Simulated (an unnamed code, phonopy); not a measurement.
## LiH: free energy at 0 K against volume, fitted and tested on a withheld row

The database entry behind the starting cell differs from later determinations by our own check (the deuteride, about 0.2 % short), so it need not match the best structure at ambient conditions.

System: LiH, 1 Li and 1 H in the cell, space group Fm-3m. From the study “Quasi-harmonic thermodynamics of LiH (Fm-3m)”.

Method: DFT r2SCAN, scalar-relativistic, plane waves, PAW (unnamed code).

The table, with one value held back:

```
volume (Å³/atom)  free energy at 0 K (meV/atom)
          8.0313                           7.18
          8.1524                              ?
          8.2674                           4.66
          8.5104                           3.64
          8.7605                           4.05
           9.018                           5.85
          9.2831                           8.96
```

Fit the rows given and predict the free energy at 0 K at volume = 8.1524 Å³/atom.

**Law.** Energy against volume follows the Birch–Murnaghan form, which is a polynomial in the Eulerian strain: third order, a cubic in t = (V/8.5104)^(−2/3) − 1. In symbols, E = c0 + c1 t + c2 t² + c3 t³, with free energy at 0 K in meV/atom.

**Fit.** Least squares on 6 rows gives c0 = 3.6382, c1 = 15.1746, c2 = 1919.23 and c3 = -534.108.

```
volume (Å³/atom)          t  computed    fit  computed − fit
          8.0313   0.039384      7.18  7.180           0.000
          8.2674     0.0195      4.66  4.660           0.000
          8.5104          0      3.64  3.638           0.002
          8.7605  -0.019124      4.05  4.054          -0.004
           9.018  -0.037886      5.85  5.847           0.003
          9.2831  -0.056291      8.96  8.961          -0.001
```

The slope vanishes at t = -0.003947, so the minimum lies at V = 8.5104 × (1 + t)^(−3/2) = 8.561 Å³/atom. There B = V d²E/dV² = (4/9)(1 + t)² (d²E/dt²) / V = 31.8 GPa.

**Prediction.** At volume = 8.1524 Å³/atom, t = 0.029065, so the law predicts 5.688 meV/atom. The computed value is 5.69 meV/atom, within one unit of its last digit of the prediction. The row lies between fitted rows, so this is an interpolation. The miss is of the size of the rounding of the printed values.

Wall times in the study that this comes from, which may hold more runs than are used here (unnamed code, r2SCAN, LiH, 2 atoms), all on 4 threads of Intel Xeon at 2.70GHz, shared host:

| run | k-mesh | cutoff | q-mesh | wall time |
| --- | --- | --- | --- | --- |
| SCF | 8×8×8 | 500 eV | – | 0.58 s |
| cell relaxation | 10×10×10 | 500 eV | – | 2.2 s |
| cell relaxation | 12×12×12 | 500 eV | – | 1.8 s |
| DFPT phonons and thermal expansion | 12×12×12 | 580 eV | 4×4×4 | 22 min |

[Logs are printed without paths, hosts, clocks, repeated set-up lines and the standing remarks that a program may print on its own settings, such as how far it seeks lower states.]

[Hosts, paths, dates, database ids (printed as entryN), source tags and the programs' standing remarks are cut or masked in the printed files.]

[A step with changed settings may run another functional than the one named; its input shows which.]
